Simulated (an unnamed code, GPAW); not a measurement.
# Angle-resolved view of the (111) face of CoSi2 (9-atom slab), part 2 of 2

How far below the vacuum do the levels of the (111) face of CoSi2 (9-atom slab) lie, and where along the normal do they sit?

The unnamed code and GPAW 26.7.0; DFT, PBE, plane-wave PAW, default files, scalar-relativistic.

So far. Step 2 (The crystal that the slab is cut from): The starting moments died away, so the state found is non-magnetic. At the Fermi level the DOS is 1.04 states/eV a cell, and on the broadened curves Co 3d holds 43 % of the total there.

### 4. Bands by layer (continued)

Maxima picked by a test of local sharpness, so broad peaks and shoulders can be missing; peaks within 0.45 eV of a curve's cut are left out. Valence peaks, by row:

```tsv
photon energy (eV)	binding energy (eV)	height (% of the maximum within 13 eV)	main shell	its share (%)
21.2	7.35	7.426	Si 3s	42.65
21.2	3.65	28.12	Co 3d	74.74
21.2	1.4	100	Co 3d	95.32
21.2	0.25	35.17	Co 3d	77.87
150	3.6	23.81	Co 3d	89.67
150	1.4	100	Co 3d	98.36
1254	7.35	14.39	Si 3s	72.85
1254	5.75	11.57	Si 3s	48.08
1254	3.7	27.76	Co 3d	75.2
1254	1.45	100	Co 3d	94.41
1254	0.25	34.07	Co 3d	79.03
1487	7.35	17.23	Si 3s	76.32
1487	5.75	13.21	Si 3s	52.8
1487	3.7	28.58	Co 3d	72.23
1487	1.45	100	Co 3d	93.29
1487	0.2	34.87	Co 3d	75
9252	9.35	78.32	Si 3s	80.94
9252	8.55	82.47	Si 3s	88.38
9252	7.35	100	Si 3s	90.36
9252	5.8	61.08	Si 3s	79.35
9252	4	47.53	Si 3s	49.86
9252	2.35	59.02	Si 3s	36.69
9252	1.4	84.86	Co 3d	47.61
9252	0.15	48.3	Si 3s	52.26
```

From the Fermi level. Table of planar mean, electrostatic potential by z:

z (Å), planar mean, electrostatic potential (eV) and a bar from the least value:
```
      0.0        5.1 ##############################
      0.5        5.1 ##############################
      1.0        5.1 ##############################
      1.5        5.1 ##############################
      2.0        5.1 ##############################
      2.5        5.1 ##############################
      3.0        5.1 ##############################
      3.5        5.1 ##############################
      4.0        5.1 ##############################
      4.5        5.0 ##############################
      5.0        4.6 #############################
      5.5        3.2 ###########################
      6.0       -1.6 ####################
      6.5       -9.2 ########
      7.0      -14.1 
      7.5      -13.4 #
      8.0      -10.4 ######
      8.5       -5.3 ##############
      9.0       -4.0 ################
      9.5       -9.0 ########
     10.0      -12.9 ##
     10.5      -13.0 ##
     11.0      -11.3 ####
     11.5       -6.2 ############
     12.0       -3.4 #################
     12.5       -8.0 #########
     13.0      -12.6 ##
     13.5      -13.9 
     14.0      -12.3 ###
     14.5       -5.2 ##############
     15.0        1.7 #########################
     15.5        4.2 #############################
     16.0        4.9 ##############################
     16.5        5.1 ##############################
     17.0        5.1 ##############################
     17.5        5.1 ##############################
     18.0        5.1 ##############################
     18.5        5.1 ##############################
     19.0        5.1 ##############################
     19.5        5.1 ##############################
     20.0        5.1 ##############################
     20.5        5.1 ##############################
```

The intensity has structure finer than the step of the table below, so its rows give means over 0.5 eV, whole bins alone (the curve runs from -14.6 to 1.43 eV). Peaks (eV: height): Si K-beta -3.77: 99.9, -0.38: 75.4; Si K-beta, E along x -3.77: 108, -0.47: 77.1; Si K-beta, E along y -3.77: 108, -0.47: 77.1; Si K-beta, E along z -2.48: 91.4, -0.17: 73.0; Si L2,3 -7.38: 100.0, -0.17: 27.6.

Shapes are the site's partial DOS without matrix elements, which overweights lines from ligand s bands. The intensity by emission energy less the core level's binding energy, zero at the Fermi level; means over each step; values in % of the unpolarised maximum:

```tsv
emission energy less the core level's binding energy (eV)	Si K-beta	Si K-beta, E along x	Si K-beta, E along y	Si K-beta, E along z	Si L2,3	Co L-alpha
-14.0	1.74	1.74	1.74	1.73	3.63	0.219
-13.5	2.27	2.26	2.26	2.30	5.62	0.244
-13.0	3.18	3.14	3.14	3.28	10.1	0.276
-12.5	4.65	4.59	4.59	4.77	17.3	0.318
-12.0	6.71	6.64	6.64	6.83	25.1	0.374
-11.5	9.18	9.13	9.13	9.28	33.6	0.452
-11.0	11.7	11.9	11.9	11.4	40.5	0.557
-10.5	14.3	14.6	14.6	13.8	47.8	0.710
-10.0	17.0	17.2	17.2	16.6	57.9	0.917
-9.5	19.1	19.6	19.6	18.2	67.3	1.15
-9.0	20.8	21.9	21.9	18.7	72.9	1.42
-8.5	22.8	24.5	24.5	19.5	79.5	1.82
-8.0	25.2	26.3	26.3	22.9	79.5	2.44
-7.5	28.7	28.8	28.8	28.5	94.4	3.39
-7.0	28.7	29.8	29.8	26.5	82.8	4.17
-6.5	29.5	31.0	31.0	26.4	62.4	4.85
-6.0	37.6	37.5	37.5	37.7	52.9	5.82
-5.5	47.5	46.8	46.8	48.9	43.7	7.12
-5.0	56.2	57.3	57.3	54.0	27.3	9.13
-4.5	74.1	76.6	76.6	69.0	24.5	14.1
-4.0	95.4	102	102	82.5	25.3	22.9
-3.5	93.1	100	100	78.5	20.7	29.2
-3.0	78.0	78.3	78.3	77.3	21.8	34.7
-2.5	76.2	69.8	69.8	88.7	24.2	51.1
-2.0	69.4	65.1	65.1	77.8	17.0	77.1
-1.5	61.7	60.6	60.6	63.4	17.9	96.3
-1.0	65.4	69.1	69.1	57.1	20.0	69.7
-0.5	73.0	75.7	75.7	64.4	17.7	42.2
0.0	53.6	48.2	48.2	55.1	15.8	22.6
0.5	16.5	14.9	14.9	16.5	1.21	7.63
1.0	7.39	7.06	7.06	7.26	0.878	3.89
```

Sums over each group's atoms; left-over states aren't shared out by site. Site centres, by row:

```tsv
group	element	shell	occupied states	centre of occupied part (eV)	centre up to the window's top (eV)
layer 1	Si	3s	1.469	-6.564	-5.675
layer 1	Si	3p	2.527	-3.013	-1.293
layer 2	Co	4s	0.6035	-6.477	-5.696
layer 2	Co	3d	8.134	-2.077	-1.632
layer 3	Si	3s	1.217	-7.994	-5.41
layer 3	Si	3p	2.682	-4.551	-3.487
middle	Si	3s	2.443	-8.031	-5.521
middle	Si	3p	5.329	-4.501	-3.131
middle	Co	4s	0.6029	-7.076	-6.527
middle	Co	3d	8.168	-2.326	-1.826
other layers	Si	3s	2.686	-7.212	-5.543
other layers	Si	3p	5.208	-3.805	-2.282
other layers	Co	4s	0.6035	-6.477	-5.696
other layers	Co	3d	8.134	-2.077	-1.632
```

Window up to 3.6 eV. Shell moments, by row:

```tsv
element	shell	occupied states an atom	centre of occupied part (eV)	rms width of occupied part (eV)	centre up to the window's top (eV)	rms width up to the window's top (eV)
Si	3s	1.303	-7.468	2.866	-5.536	4.677
Si	3p	2.624	-4.04	2.838	-2.554	3.6
Co	4s	0.6033	-6.677	4.036	-5.967	4.598
Co	4p*	0.3811	-2.369	2.394	-0.4187	2.933
Co	3d	8.145	-2.16	1.495	-1.697	1.911
```

The spectra weight each projected shell by its atomic cross section (Dirac–Hartree–Slater) and angular factor, for unpolarised light with the analyser at 90° from the beam. Broadening, on top of any smearing of the DOS itself: a Gaussian of 0.15 eV and a Lorentzian of 0.05 eV plus 0.08 times the binding energy (full widths), Fermi edge at 300 K. Each atom is damped by exp[−depth/(λ cos θ)], θ = 60° from the normal, λ from the universal curve. Curves are cut 10 eV under the photon energy, above any shell that the free atom's threshold puts out of reach, or at the lower edge of the window: 11.2 eV at 21.2 eV, 14.6 eV at 150 eV, 14.6 eV at 1253.6 eV, 14.6 eV at 1486.7 eV and 14.6 eV at 9251.7 eV. A star in tables and legends marks shells that hold the states left over by the projection (2.0 % of the filled ones), a stand-in for orbitals that the files don't project on. Dipole terms alone, which is rough above 3 keV; no background, satellites or final-state effects.

How the area divides among the shells (%):

```tsv
shell	21.2 eV	150 eV	1253.6 eV	1486.7 eV	9251.7 eV
Si 3s	6.9	3.5	21.6	25.5	66.5
Si 3p	13.3	5.4	7.1	7.1	2.9
Co 4s	0.5	0.3	3.0	3.8	19.6
Co 3d	78.7	90.7	67.9	63.2	10.4
```

Regions along c: top from 11.9 to 18.1 Å, middle from 8.8 to 11.9 Å.

States with weight above 0.08 nearest the zero at K of the zone, within the window kept, -7.8 to 3.8 eV (levels that the program groups as degenerate share a row):

```tsv
E (eV)	weight, total	weight, top	weight, middle	spin
-1.19	2.00	0.30	1.40	down
-1.19	2.00	0.30	1.40	up
-1.16	1.00	0.46	0.08	down
-1.16	1.00	0.46	0.08	up
-0.56	1.00	0.42	0.16	down
-0.56	1.00	0.42	0.16	up
0.21	2.00	0.70	0.60	down
0.21	2.00	0.70	0.60	up
0.97	2.00	0.97	0.07	down
0.97	2.00	0.97	0.07	up
```

The largest force component on a free atom is 0.007 eV/Å, so the atoms are at rest for these settings too. The starting moments died away, so the state found is non-magnetic. At the Fermi level the DOS is 7.21 states/eV a cell, and on the broadened curves Si 3p holds 46 % of the total there.

### 5. GPAW: core holes

This step: DFT, PBE, PAW datasets of GPAW, plane waves, scalar-relativistic (GPAW 26.7.0).

System of this step: CoSi2. The cell holds 36 atoms: 24 Si and 12 Co. Its edges and angles: a = 7.575 Å, b = 7.575 Å, c = 20.731 Å, α = 90.0°, β = 90.0°, γ = 60.0°. It derives from CoSi2. How the cell was made: stoichiometric; both faces alike. Regions: L1, 4 atoms (4 Si); L2, 4 atoms (4 Co); L3, 4 atoms (4 Si); mid, 12 atoms (8 Si and 4 Co); rest, 12 atoms (8 Si and 4 Co). Vacuum lies along c.

Core holes in GPAW use datasets generated with one core electron removed, a separate route to the same levels.

run.py reads:

```python
import json
import numpy as np
from ase import Atoms
from ase.parallel import paropen
from gpaw import GPAW, PW, FermiDirac, Mixer, MixerDif, setup_paths

setup_paths.insert(0, '.')
atoms = Atoms(['Si', 'Si', 'Si', 'Si', 'Co', 'Co', 'Co', 'Co', 'Si', 'Si', 'Si', 'Si', 'Si', 'Si', 'Si', 'Si', 'Co', 'Co', 'Co', 'Co', 'Si', 'Si', 'Si', 'Si', 'Si', 'Si', 'Si', 'Si', 'Co', 'Co', 'Co', 'Co', 'Si', 'Si', 'Si', 'Si'],
              cell=[[7.574528, 0.0, 0.0], [3.787264, 6.559734, 0.0], [0.0, 0.0, 20.73072]],
              scaled_positions=[[0.333333, 0.333333, 0.681874], [0.333333, 0.833333, 0.681874], [0.833333, 0.333333, 0.681874], [0.833333, 0.833333, 0.681874], [0.5, 0.0, 0.649427], [0.5, 0.5, 0.649427], [1.0, 0.0, 0.649427], [1.0, 0.5, 0.649427], [0.166667, 0.166667, 0.611689], [0.166667, 0.666667, 0.611689], [0.666667, 0.166667, 0.611689], [0.666667, 0.666667, 0.611689], [0.5, 0.0, 0.537291], [0.5, 0.5, 0.537291], [1.0, 0.0, 0.537291], [1.0, 0.5, 0.537291], [0.166667, 0.166667, 0.5], [0.166667, 0.666667, 0.5], [0.666667, 0.166667, 0.5], [0.666667, 0.666667, 0.5], [0.333333, 0.333333, 0.462709], [0.333333, 0.833333, 0.462709], [0.833333, 0.333333, 0.462709], [0.833333, 0.833333, 0.462709], [0.166667, 0.166667, 0.388311], [0.166667, 0.666667, 0.388311], [0.666667, 0.166667, 0.388311], [0.666667, 0.666667, 0.388311], [0.333333, 0.333333, 0.350573], [0.333333, 0.833333, 0.350573], [0.833333, 0.333333, 0.350573], [0.833333, 0.833333, 0.350573], [0.5, -0.0, 0.318126], [0.5, 0.5, 0.318126], [1.0, -0.0, 0.318126], [1.0, 0.5, 0.318126]],
              pbc=(True, True, True),
              magmoms=[0.0, 0.0, 0.0, 0.0, 2.0, 2.0, 2.0, 2.0, 0.0, 0.0, 0.0, 0.0, 0.0, 0.0, 0.0, 0.0, 2.0, 2.0, 2.0, 2.0, 0.0, 0.0, 0.0, 0.0, 0.0, 0.0, 0.0, 0.0, 2.0, 2.0, 2.0, 2.0, 0.0, 0.0, 0.0, 0.0])
params = dict(mode=PW(420),
              xc='PBE',
              kpts={'size': (6, 6, 1), 'gamma': True},
              occupations=FermiDirac(0.05),
              nbands=-9,
              maxiter=200,
              txt='gs.txt',
              mixer=MixerDif(0.05, 8, 80))
atoms.calc = calc = GPAW(**params)
atoms.get_potential_energy()
ef = calc.get_fermi_level()
nk, ns = len(calc.get_ibz_k_points()), calc.get_number_of_spins()
out = dict(free=atoms.get_potential_energy(force_consistent=True), ef=ef, nel=calc.get_number_of_electrons(), cell=atoms.cell[:], frac=atoms.get_scaled_positions(wrap=False),
           eig=[[calc.get_eigenvalues(k, s) for k in range(nk)] for s in range(ns)], forces=atoms.get_forces(apply_constraint=False), moments=atoms.get_magnetic_moments())
out['v'] = calc.get_electrostatic_potential().mean(axis=(0, 1))
out['site_potential'] = calc.get_atomic_electrostatic_potentials()
e0 = out['free'] + calc.get_reference_energy()
out['levels'] = {}
for i in [0, 4, 8, 16]:
    hole = atoms.copy()
    hole.calc = GPAW(**{**params, 'charge': -1, 'txt': f'hole{i}.txt', 'setups': {**params.get('setups', {}), i: 'hole' + params.get('setups', {}).get(atoms[i].symbol, '')}})
    out['levels'][i] = hole.get_potential_energy(force_consistent=True) + hole.calc.get_reference_energy() - e0
    with paropen('out.json', 'w') as f:
        json.dump(out, f, default=lambda a: a.tolist())
```

Launch:

```
$ gpaw-setup -f PBE Si > setup.log
$ gpaw-setup -f PBE Co > setup.log
$ gpaw-setup -f PBE --core-hole=2p,1.0 --name=hole Co > setup.log
$ gpaw-setup -f PBE --core-hole=2p,1.0 --name=hole Si > setup.log
$ OMP_NUM_THREADS=1 mpirun -n 8 gpaw python run.py > run.log
```

The run was cut off at its time limit.

### 6. What came out

| Quantity | Value |
| --- | --- |
| work function | 5.11 eV |
| Co 3d centre of the filled part above −10 eV, from the plotted curve, middle | -2.32 eV |

The Fermi level of the (111) face of CoSi2 (9-atom slab) lies 5.11 eV below the vacuum. Only the strongest levels a point were stored, too few to count surface states. At 21.2 eV the valence spectrum has its highest listed peaks within 10.8 eV at 0.2 eV (Co 3d), 1.4 eV (Co 3d) and 3.6 eV (Co 3d). At 1486.7 eV the valence spectrum has its highest listed peaks within 13 eV at 0.2 eV (Co 3d), 1.4 eV (Co 3d) and 3.7 eV (Co 3d). The shell named is the one with most of the intensity, cross sections included, not always the one with most states there. In the main run, from 1486.7 eV towards hard X-rays the Si 3s share grows by 41 points, as its cross section falls more slowly with photon energy than those of the shells it gains on. Small or evenly spaced maxima in the DOS and spectra can be ripples of the k-mesh or the slab's few quantum-well levels. The slab's own atoms span 7.5 Å, so bulk bands appear as a few quantum-well levels, and states of the two faces can mix.

[Logs are printed without paths, hosts, clocks, repeated set-up lines and the standing remarks that a program may print on its own settings, such as how far it seeks lower states.]

[Hosts, paths, dates, database ids (printed as entryN), source tags and the programs' standing remarks are cut or masked in the printed files.]

[Maps of the electrostatic potential energy from the unnamed code leave out the sawtooth potential of an applied field or a dipole correction, so their vacuum need not be flat; work functions include it.]
